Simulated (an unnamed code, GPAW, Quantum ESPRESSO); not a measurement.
# Bands by layer and vacuum level of monolayer T-TiO2, part 7 of 7

Aim: the bands that angle-resolved photoemission would see on monolayer T-TiO2, and the vacuum level.

unnamed code, Quantum ESPRESSO 7.5 and GPAW 26.7.0; DFT, LDA, plane-wave PAW, default files, scalar-relativistic (the session's first sound run).

So far. Step 4 (Bands by layer): The largest force component on a free atom is 0.018 eV/Å, so the atoms are at rest for these settings too.

### Step 10. GPAW with atomic orbitals

This step: DFT, LDA, PAW datasets of GPAW, numerical atomic orbitals (LCAO), scalar-relativistic (GPAW 26.7.0).

An atomic-orbital basis pays off in large cells; this run shows what it costs in accuracy.

Input file run.py:

```python
import json
import numpy as np
from ase import Atoms
from ase.parallel import paropen
from gpaw import GPAW, PW, FermiDirac, Mixer, MixerDif, setup_paths

atoms = Atoms(['O', 'Ti', 'O'],
              cell=[[2.994662, -0.0, 0.0], [-1.497331, 2.593454, 0.0], [0.0, 0.0, 16.93527]],
              scaled_positions=[[-0.0, -0.0, 0.55456], [0.666667, 0.333333, 0.5], [0.333333, 0.666667, 0.44544]],
              pbc=(True, True, True))
params = dict(mode='lcao',
              xc='LDA',
              kpts={'size': (12, 12, 1), 'gamma': True},
              occupations=FermiDirac(0.02),
              nbands=-8,
              maxiter=200,
              txt='gs.txt',
              basis='dzp',
              h=0.2,
              mixer=Mixer(0.05, 8, 80))
atoms.calc = calc = GPAW(**params)
atoms.get_potential_energy()
ef = calc.get_fermi_level()
nk, ns = len(calc.get_ibz_k_points()), calc.get_number_of_spins()
out = dict(free=atoms.get_potential_energy(force_consistent=True), ef=ef, nel=calc.get_number_of_electrons(), cell=atoms.cell[:], frac=atoms.get_scaled_positions(wrap=False),
           eig=[[calc.get_eigenvalues(k, s) for k in range(nk)] for s in range(ns)], forces=atoms.get_forces(apply_constraint=False))
out['v'] = calc.get_electrostatic_potential().mean(axis=(0, 1))
out['site_potential'] = calc.get_atomic_electrostatic_potentials()
dos = calc.dos(shift_fermi_level=False)
e = ef + np.arange(-30, 12, 0.05)
out['e'], out['dos'] = e - ef, dos.raw_dos(e, width=0.12)
kpts = [[0.333333, 0.333333, 0.0], [0.316667, 0.316667, 0.0], [0.3, 0.3, 0.0], [0.283333, 0.283333, 0.0], ..., [0.35, 0.3, 0.0]]  # list cut here
bands = calc.fixed_density(kpts=kpts, symmetry='off', txt='bands.txt')
out['band_e'] = [[bands.get_eigenvalues(k, s) for k in range(len(kpts))] for s in range(ns)]
bands.write('bands.gpw', mode='all')
with paropen('out.json', 'w') as f:
    json.dump(out, f, default=lambda a: a.tolist())
```

The run is started by

```sh
$ OMP_NUM_THREADS=1 mpirun -n 4 gpaw python run.py > run.log
```

Numbers of over 12 decimals in the logs are rounded to 6 here.

The log of the run:

```text
__  _  _
 | _ |_)|_||  |
 |__||  | ||/\| - 26.7.0

units:  Angstrom and eV
cores:  4
OpenMP: True

Versions:

Paths:

Git-hashes:

OMP_NUM_THREADS: 1

Environment variables:
  GPAW_CPUPY:          False
  GPAW_DEBUG:          False
  GPAW_MPI_BACKEND:    cgpaw
  GPAW_MPI_OPTIONS:    None
  GPAW_NO_C_EXTENSION: False
  GPAW_NO_GPU_MPI:     False
  GPAW_TRACE:          False
  GPAW_USE_GPUS:       False

Input parameters:
  mode=LCAO(),
  basis={'default': 'dzp'},
  h=0.2,
  kpts=MonkhorstPack(size=(12, 12, 1), gamma=True),
  maxiter=200,
  mixer=Pulay(name='pulay', nmaxold=8, beta=0.05, weight=80, sigma=0.015, g_ss=None),
  nbands=-8,
  occupations=Occupations(name='fermi-dirac', width=0.02, fixmagmom=False),
  xc=XC(name='LDA')

       O
         O  Ti

Atoms  # Å, Bohr magnetons
|   | symbol |         x |        y |        z |    initial magnetic moments |
|---|--------|-----------|----------|----------|-----------------------------|
| 0 |      O |  0.000000 | 0.000000 | 9.391623 | ( 0.0000,  0.0000,  0.0000) |
| 1 |     Ti |  1.497332 | 0.864484 | 8.467635 | ( 0.0000,  0.0000,  0.0000) |
| 2 |      O | -0.000001 | 1.728970 | 7.543647 | ( 0.0000,  0.0000,  0.0000) |

Unit cell  # Å
| periodic |         x |         y |         z |   lengths |     angles |
|----------|-----------|-----------|-----------|-----------|------------|
|      yes |  2.994662 | -0.000000 |  0.000000 |  2.994662 |  90.000000 |
|      yes | -1.497331 |  2.593454 |  0.000000 |  2.994663 |  90.000000 |
|      yes |  0.000000 |  0.000000 | 16.935270 | 16.935270 | 119.999994 |

Number of symmetries: 1
Symmetry operations  # r_c * U_cc + t_c -> r_c
|   | kind |            matrix            |
|---|------|------------------------------|
| 0 |  E   |  1, 0, 0,  0, 1, 0,  0, 0, 1 |

BZ-sampling:
  Number of BZ points: 144
  Number of IBZ points: 74

  Monkhorst-Pack size: [12, 12, 1]
  Monkhorst-Pack shift: [0.041667, 0.041667, 0.0]

K-points  # in reciprocal-cell coordinates
|     |                                coordinates |     weight |
|-----|--------------------------------------------|------------|
|   0 | ( -0.00000000,  -0.00000000,   0.00000000) | 0.00694444 |
|   1 | ( -0.00000000,   0.08333333,   0.00000000) | 0.01388889 |
|   2 | ( -0.00000000,   0.16666667,   0.00000000) | 0.01388889 |
|   3 | ( -0.00000000,   0.25000000,   0.00000000) | 0.01388889 |
|   4 | ( -0.00000000,   0.33333333,   0.00000000) | 0.01388889 |
|   5 | ( -0.00000000,   0.41666667,   0.00000000) | 0.01388889 |
|   6 | ( -0.00000000,   0.50000000,   0.00000000) | 0.00694444 |
|   7 | (  0.08333333,  -0.41666667,   0.00000000) | 0.01388889 |
|   8 | (  0.08333333,  -0.33333333,   0.00000000) | 0.01388889 |
|   9 | (  0.08333333,  -0.25000000,   0.00000000) | 0.01388889 |
| ... |                                            |            |
[...]
basis functions: 55
Spin-components: 1 (collinear spins)
Bands:           20
Projectors:      16
Spin-degeneracy: 2
Datatype:        <class 'complex'>

  Storage: CPU
  Wave functions: 1_302_400 bytes (325_600 per core)

Parallelization:
  kpt:    4
  domain: 1
  band:   1

Density:
  Valence electrons: 24.0
  Components: 1
  Grid points: [12 12 84]
  Charge: 0.0  # |e|

Potential:
  Grid points: [12 12 84]

species:
  O:
    name:    Oxygen
    Z:       8.0
    valence: 6
    core:    2
    charge:  0.0  # [|e|]
    file:    O.LDA.gz
    compensation charges:
      type: gauss
      rc: 0.21  # [Å]
      lmax: 2
    cutoffs:
      filter: 1.17  # [Å]
      core: 0.83  # [Å]
    projectors
    | kind |    occ | energy [eV] | rcut [Å] |
    |------|--------|-------------|----------|
    |   2s |  2.000 |     -23.752 |    0.688 |
    |   2p |  4.000 |      -9.195 |    0.598 |
    |    s |        |       3.459 |    0.688 |
    |    p |        |      18.016 |    0.598 |
    |    d |        |       0.000 |    0.619 |

    LCAO basis set for O:
      Name: dzp
      File: O.dzp.basis.gz
      Number of radial functions: 5
      Number of spherical harmonics: 13
        l=0, rc=4.3438 Bohr: 2s-sz confined orbital
        l=1, rc=5.3906 Bohr: 2p-sz confined orbital
        l=0, rc=2.2969 Bohr: 2s-dz split-valence wave
        l=1, rc=2.8906 Bohr: 2p-dz split-valence wave
        l=2, rc=5.3906 Bohr: d-type Gaussian polarization
      Number of RI-basis functions 0

  Ti:
    name:    Titanium
    Z:       22.0
    valence: 12
    core:    10
    charge:  0.0  # [|e|]
    file:    Ti.LDA.gz
    compensation charges:
      type: gauss
      rc: 0.38  # [Å]
      lmax: 2
    cutoffs:
      filter: 2.23  # [Å]
      core: 1.02  # [Å]
    projectors
    | kind |    occ | energy [eV] | rcut [Å] |
    |------|--------|-------------|----------|
    |   3s |  2.000 |     -62.257 |    1.270 |
    |   4s |  2.000 |      -4.593 |    1.270 |
    |   3p |  6.000 |     -38.791 |    1.058 |
    |   4p |  0.000 |      -1.536 |    1.058 |
    |   3d |  2.000 |      -4.463 |    1.058 |
    |    d |        |      22.748 |    1.058 |

    LCAO basis set for Ti:
      Name: dzp
      File: Ti.dzp.basis.gz
      Number of radial functions: 11
      Number of spherical harmonics: 29
        l=0, rc=3.4375 Bohr: 3s-sz confined orbital
[...]
Wave functions: 1_302_400 bytes (325_600 per core)

Parallelization:
  kpt:    4
  domain: 1
  band:   1

Density:
  Valence electrons: 24.0
  Components: 1
  Grid points: [12 12 84]
  Charge: 0.0  # |e|

Potential:
  Grid points: [12 12 84]

species:
  O:
    name:    Oxygen
    Z:       8.0
    valence: 6
    core:    2
    charge:  0.0  # [|e|]
    file:    O.LDA.gz
    compensation charges:
      type: gauss
      rc: 0.21  # [Å]
      lmax: 2
    cutoffs:
      filter: 1.17  # [Å]
      core: 0.83  # [Å]
    projectors
    | kind |    occ | energy [eV] | rcut [Å] |
    |------|--------|-------------|----------|
    |   2s |  2.000 |     -23.752 |    0.688 |
    |   2p |  4.000 |      -9.195 |    0.598 |
    |    s |        |       3.459 |    0.688 |
    |    p |        |      18.016 |    0.598 |
    |    d |        |       0.000 |    0.619 |

    LCAO basis set for O:
      Name: dzp
      File: O.dzp.basis.gz
      Number of radial functions: 5
      Number of spherical harmonics: 13
        l=0, rc=4.3438 Bohr: 2s-sz confined orbital
        l=1, rc=5.3906 Bohr: 2p-sz confined orbital
        l=0, rc=2.2969 Bohr: 2s-dz split-valence wave
        l=1, rc=2.8906 Bohr: 2p-dz split-valence wave
        l=2, rc=5.3906 Bohr: d-type Gaussian polarization
      Number of RI-basis functions 0

  Ti:
    name:    Titanium
    Z:       22.0
    valence: 12
    core:    10
    charge:  0.0  # [|e|]
    file:    Ti.LDA.gz
    compensation charges:
      type: gauss
      rc: 0.38  # [Å]
      lmax: 2
    cutoffs:
      filter: 2.23  # [Å]
      core: 1.02  # [Å]
    projectors
    | kind |    occ | energy [eV] | rcut [Å] |
    |------|--------|-------------|----------|
    |   3s |  2.000 |     -62.257 |    1.270 |
    |   4s |  2.000 |      -4.593 |    1.270 |
    |   3p |  6.000 |     -38.791 |    1.058 |
    |   4p |  0.000 |      -1.536 |    1.058 |
    |   3d |  2.000 |      -4.463 |    1.058 |
    |    d |        |      22.748 |    1.058 |

    LCAO basis set for Ti:
      Name: dzp
      File: Ti.dzp.basis.gz
      Number of radial functions: 11
      Number of spherical harmonics: 29
        l=0, rc=3.4375 Bohr: 3s-sz confined orbital
        l=0, rc=9.9062 Bohr: 4s-sz confined orbital
        l=1, rc=3.8906 Bohr: 3p-sz confined orbital
        l=1, rc=13.1094 Bohr: 4p-sz confined orbital
        l=2, rc=6.6250 Bohr: 3d-sz confined orbital
        l=0, rc=2.1406 Bohr: 3s-dz split-valence wave
        l=0, rc=6.0156 Bohr: 4s-dz split-valence wave
        l=1, rc=2.3125 Bohr: 3p-dz split-valence wave
        l=1, rc=8.1094 Bohr: 4p-dz split-valence wave
        l=2, rc=3.8594 Bohr: 3d-dz split-valence wave
        l=1, rc=9.9062 Bohr: p-type Gaussian polarization
      Number of RI-basis functions 0

Reference energy: -27229.765196  # eV

eigensolver:
  <gpaw.new.lcao.eigensolver.LCAOEigensolver object at 0x12a576dd1fd0>
density mixing:
  Pulay-Mixer
  Linear mixing parameters: 0.05
  Old densities: 8
  Fourier metric: weight=80, sigma=0.015

occupation numbers:
  Fermi-Dirac:
    width: 0.0200  # eV

FastPoissonSolver using
    Stencil: 8*3+1=25 point O(h^6) finite-difference Laplacian
    FFT axes: [np.int64(0), np.int64(1), np.int64(2)]
    FST axes: []

xc functional:
  name: None
interpolation: tri-quintic # 5. degree polynomial

convergence criteria:
- Maximum [total energy] change in last 3 cyles: 0.0005 eV / valence electron
- Maximum integral of absolute [dens]ity change: 0.0001 electrons / valence electron
- Maximum integral of absolute [eigenst]ate change: 4e-08 eV^2 / valence electron
maximum number of iterations: 200

SCF iterations
|iter     |      energy | eigst |  dens |
|---------|-------------|-------|-------|
|iter:   1|  -28.442727 |      c|       |
|iter:   2|  -27.542130 |      c| -0.91 |
|iter:   3|  -25.951278 |      c| -0.98 |
|iter:   4|  -25.953822 |      c| -1.40 |
|iter:   5|  -25.811504 |      c| -1.39 |
|iter:   6|  -25.806123 |      c| -1.97 |
|iter:   7|  -25.805264c|      c| -2.09 |
|iter:   8|  -25.805595c|      c| -2.88 |
|iter:   9|  -25.804850c|      c| -2.72 |
|iter:  10|  -25.804858c|      c| -3.53 |
|iter:  11|  -25.804840c|      c| -3.48 |
|iter:  12|  -25.804838c|      c| -3.96 |
|iter:  13|  -25.804837c|      c| -4.31c|

Converged in 13 steps
Energy contributions relative to reference atoms: (reference = -27229.765196)

Energy contributions:
  Kinetic:          29.113017
  Coulomb:         -33.089811
  Zero:              1.827873
  External:          0.000000
  Xc:              -23.655916
  Entropy:          -0.000000
  Spinorbit:         0.000000
  ----------------------------
  Free energy:     -25.804837
  Extrapolated:    -25.804837

dipole moment: (-2.013649, -8.540947, -0.000000)  # |e|*Ang

Fermi level: -4.187
Eigenvalues  # (at kpt = [-0.000, -0.000, 0.000])
| band index |      eig [eV] | occ [0-2] |
|------------|---------------|-----------|
|          0 |       -61.187 |     2.000 |
|        ... |               |           |
|          4 |       -22.876 |     2.000 |
|          5 |       -20.828 |     2.000 |
|          6 |        -9.476 |     2.000 |
|          7 |        -9.456 |     2.000 |
|          8 |        -9.216 |     2.000 |
|          9 |        -6.149 |     2.000 |
|         10 |        -5.631 |     2.000 |
|         11 |        -5.593 |     2.000 |
|         12 |        -2.885 |     0.000 |
|         13 |        -2.884 |     0.000 |
|         14 |        -0.970 |     0.000 |
|         15 |         1.723 |     0.000 |
|         16 |         1.750 |     0.000 |
|         17 |         2.937 |     0.000 |
|         18 |         3.216 |     0.000 |
|         19 |         6.710 |     0.000 |

Gap: 2.538 eV
Transition (v -> c):
  (s=0, k=46, n=11, [0.33, -0.17, 0.00]) -> (s=0, k=0, n=12, [-0.00, -0.00, 0.00])
Direct/indirect transitions are different
Direct gap: 2.707 eV
Transition at: (s=0, k=0, n=11, [-0.00, -0.00, 0.00])

Forces  # eV/Ang
|        x |        y |        z |
|----------|----------|----------|
|  0.00966 | -0.00558 |  0.48895 |  # O    0
| -0.00001 |  0.00000 |  0.00000 |  # Ti   1
| -0.00967 |  0.00559 | -0.48895 |  # O    2

```

This step gave:

* free energy: -25.80 eV
* Fermi energy: -4.187 eV
* gap on the k-mesh: 2.538 eV
* ionisation potential, upper face: 8.593 eV
* upper vacuum level less the lowest empty level (Kohn–Sham affinity): 6.055 eV
* ionisation potential, lower face: 8.593 eV

A(k,E), total over k along the path and E. Zero: valence-band maximum.

Ten even steps from '0' (0.02 eV⁻¹) to '9' (3.67 eV⁻¹), each cell a mean:
```
666666543100000133333333334566
000000000000000000100000000000
000000000000000000000000000000
000000013333333332100000000000
777667531000000012466555566777
012455676310000256655555432110
332100001477777521000112223333
000000000000100000000000000000
000000000000000000000000000000
000000000000000000000000000000
000001210000100001100000000000
001333223468787643333321110000
343100013653334433211123333443
876423344100000131234566654578
012455430000000003333211257410
133332100000000000111355421331
321113664310001246776432333123
777776456799999864310000001467
000000011111211111123321133200
000000000000000000000022210000
000000000000000000000000000000
000000000000000000000000000000
```
Columns: k along the path (Å⁻¹) from 0 to 3.31; rows upwards: E (eV) from -6.46 to 6.45.

Peaks of A(k,E) at the labelled points: for each region the eleven nearest the zero at most, each over 6 % of that point's highest, and the highest may be left out; weight and spread sum the levels within three half widths or 0.3 eV, so near peaks share levels. Peaks of the spectral function, the first 40 of 65 rows:

```csv
point,weight on,E (eV),A (1/eV),weight near the peak,rms spread of levels (eV)
K,total,-3.74,6.412,2,0.001
K,total,-3.04,3.328,1,0
K,total,-1.46,6.529,2,0
K,total,-1.08,3.597,1,0
K,total,2.7,3.231,1,0
K,total,3.9,6.37,2,0.002
K,total,6.38,6.372,2,0.003
K,top,-3.74,0.23,0.072,0.001
K,top,-3.04,0.112,0.033,0
K,top,-1.48,0.644,0.201,0
K,top,-1.08,0.183,0.045,0
K,top,2.7,0.111,0.034,0
K,top,3.9,0.173,0.054,0.002
K,top,6.38,0.198,0.062,0.003
K,middle,-3.74,2.076,0.649,0.001
K,middle,-3.04,0.877,0.26,0
K,middle,-1.48,2.302,0.717,0
K,middle,-1.08,0.626,0.15,0
K,middle,2.7,1.584,0.488,0
K,middle,3.9,4.295,1.351,0.002
K,middle,6.38,3.548,1.114,0.003
Γ,total,-4.04,6.751,3,0.118
Γ,total,-3.8,4.111,3,0.118
Γ,total,-0.72,3.415,1,0
Γ,total,-0.18,6.245,2,0.019
Γ,total,2.54,6.388,2,0.001
Γ,total,4.46,3.212,1,0
Γ,top,-3.8,0.372,0.141,0.098
Γ,top,-0.72,0.452,0.14,0
Γ,top,-0.18,0.199,0.06,0.019
Γ,top,2.54,0.044,0.014,0.001
Γ,top,4.46,0.173,0.054,0
Γ,middle,-4.04,2.97,1.273,0.115
Γ,middle,-3.8,1.639,1.273,0.115
Γ,middle,-0.72,1.237,0.374,0
Γ,middle,-0.18,1.093,0.341,0.019
Γ,middle,2.54,4.39,1.378,0.001
Γ,middle,4.46,0.958,0.296,0
M,total,-4.8,3.21,1,0
M,total,-2.98,3.6,2,0.139
```

From the valence-band maximum. Planar mean, electrostatic potential against z:

z (Å), planar mean, electrostatic potential (eV) and a bar from the least value:
```
      0.0        8.6 ##############################
      0.5        8.6 ##############################
      1.0        8.6 ##############################
      1.5        8.6 ##############################
      2.0        8.6 ##############################
      2.5        8.6 ##############################
      3.0        8.6 ##############################
      3.5        8.6 ##############################
      4.0        8.6 ##############################
      4.5        8.6 ##############################
      5.0        8.6 ##############################
      5.5        8.6 ##############################
      6.0        8.5 ##############################
      6.5        8.0 #############################
      7.0        4.4 #########################
      7.5       -9.7 #########
      8.0      -10.7 ########
      8.5      -17.6 
      9.0      -10.1 #########
      9.5       -8.1 ###########
     10.0        5.3 ##########################
     10.5        8.1 #############################
     11.0        8.5 ##############################
     11.5        8.6 ##############################
     12.0        8.6 ##############################
     12.5        8.6 ##############################
     13.0        8.6 ##############################
     13.5        8.6 ##############################
     14.0        8.6 ##############################
     14.5        8.6 ##############################
     15.0        8.6 ##############################
     15.5        8.6 ##############################
     16.0        8.6 ##############################
     16.5        8.6 ##############################
```

The DOS has structure finer than the step of the table below, so its rows give means over 1 eV, whole bins alone (the curve runs from -18.7 to 7.94 eV). Peaks (eV: height): -15.9: 5.12, -4.1: 4.65, -3.6: 4.05, -1.8: 5.39, 3.0: 4.53, 3.6: 7.40, 6.3: 5.76.

The DOS by E, zero at the valence-band maximum; means over each step:

```csv
E (eV),DOS (states/eV/cell)
-18,0.0110
-17,0.733
-16,3.13
-15,0.124
-14,0
-13,0
-12,0
-11,0
-10,0
-9,0
-8,0
-7,0
-6,0
-5,0.305
-4,2.91
-3,2.54
-2,2.85
-1,1.99
0,1.40
1,0
2,0.0157
3,2.76
4,3.19
5,0.0344
6,2.16
7,1.84
```

Levels are drawn here with a half width of 0.1 eV, so heights of A(k,E) don't compare between steps with other widths.

### Step 11. Cross-check between programs

Each program ran the same cell and functional with its own potentials and basis. Levels are from each run's zero of energy. The LCAO run uses a double-zeta polarised basis, which isn't converged: its levels can miss those of plane waves by tenths of an eV or more, filled ones included.

```csv
quantity,unnamed code,QE,GPAW,GPAW LCAO
"ionisation potential, upper face (eV)",8.47,8.48,8.47,8.59
level at K (eV),-2.94,-2.95,-2.95,-3.04
level at K (eV),-1.42,-1.42,-1.42,-1.47
level at K (eV),-1.06,-1.06,-1.07,-1.08
level at K (eV),2.78,2.79,2.79,2.70
level at Γ (eV),-3.72,-3.72,-3.71,-3.79
level at Γ (eV),-0.73,-0.74,-0.74,-0.73
level at Γ (eV),-0.21,-0.21,-0.21,-0.21
level at Γ (eV),2.65,2.66,2.66,2.54
level at M (eV),-2.63,-2.63,-2.62,-2.71
level at M (eV),-1.65,-1.65,-1.65,-1.72
level at M (eV),-1.34,-1.35,-1.34,-1.36
level at M (eV),-0.62,-0.63,-0.63,-0.63
```

### Step 12. Results

```json
{"ionisation potential": "8.47 eV", "electron affinity (Kohn–Sham)": "5.82 eV"}
```

The valence top of monolayer T-TiO2 lies 8.47 eV below the vacuum and the lowest empty level 5.82 eV. The gap on the path is indirect, from a point between K and Γ to Γ. At 21.2 eV the valence spectrum has its highest listed peaks within 10.8 eV at 0.4 eV (O 2p), 1.7 eV (O 2p) and 3.5 eV (O 2p). At 1486.7 eV the valence spectrum has its highest listed peaks within 13 eV at 0.4 eV (O 2p), 1.7 eV (O 2p) and 3.4 eV (O 2p), and the deeper O 2s line at 15.8 eV is higher still. The shell named is the one with most of the intensity, cross sections included, not always the one with most states there. In the main run, from 1486.7 eV towards hard X-rays the O 2s share grows by 13 points, as its cross section falls more slowly with photon energy than those of the shells it gains on. The plane-wave programs agree on the ionisation potential, upper face to 0.01 eV. Over the 12 levels in this table, those of QE differ from the unnamed code's by 0.003 eV on average and 0.007 eV at most, matching each to the nearest level within 0.3 eV. Over the 12 levels in this table, those of GPAW differ from the unnamed code's by 0.004 eV on average and 0.010 eV at most, matching each to the nearest level within 0.3 eV. Over the 12 levels in this table, those of GPAW LCAO differ from the unnamed code's by 0.052 eV on average and 0.110 eV at most, matching each to the nearest level within 0.3 eV. The structure comes from a computed Materials Project entry, not from a measurement. The in-plane lattice is the parent's, not this functional's own, and band edges are sensitive to such strain. The affinity uses the Kohn–Sham gap, which is too small, so the true affinity is lower and the true ionisation potential usually higher.

[Logs are printed without paths, hosts, clocks, repeated set-up lines and the standing remarks that a program may print on its own settings, such as how far it seeks lower states.]

[Hosts, paths, dates, database ids (printed as entryN), source tags and the programs' standing remarks are cut or masked in the printed files.]

[Maps of the electrostatic potential energy from the unnamed code leave out the sawtooth potential of an applied field or a dipole correction, so their vacuum need not be flat; work functions include it.]
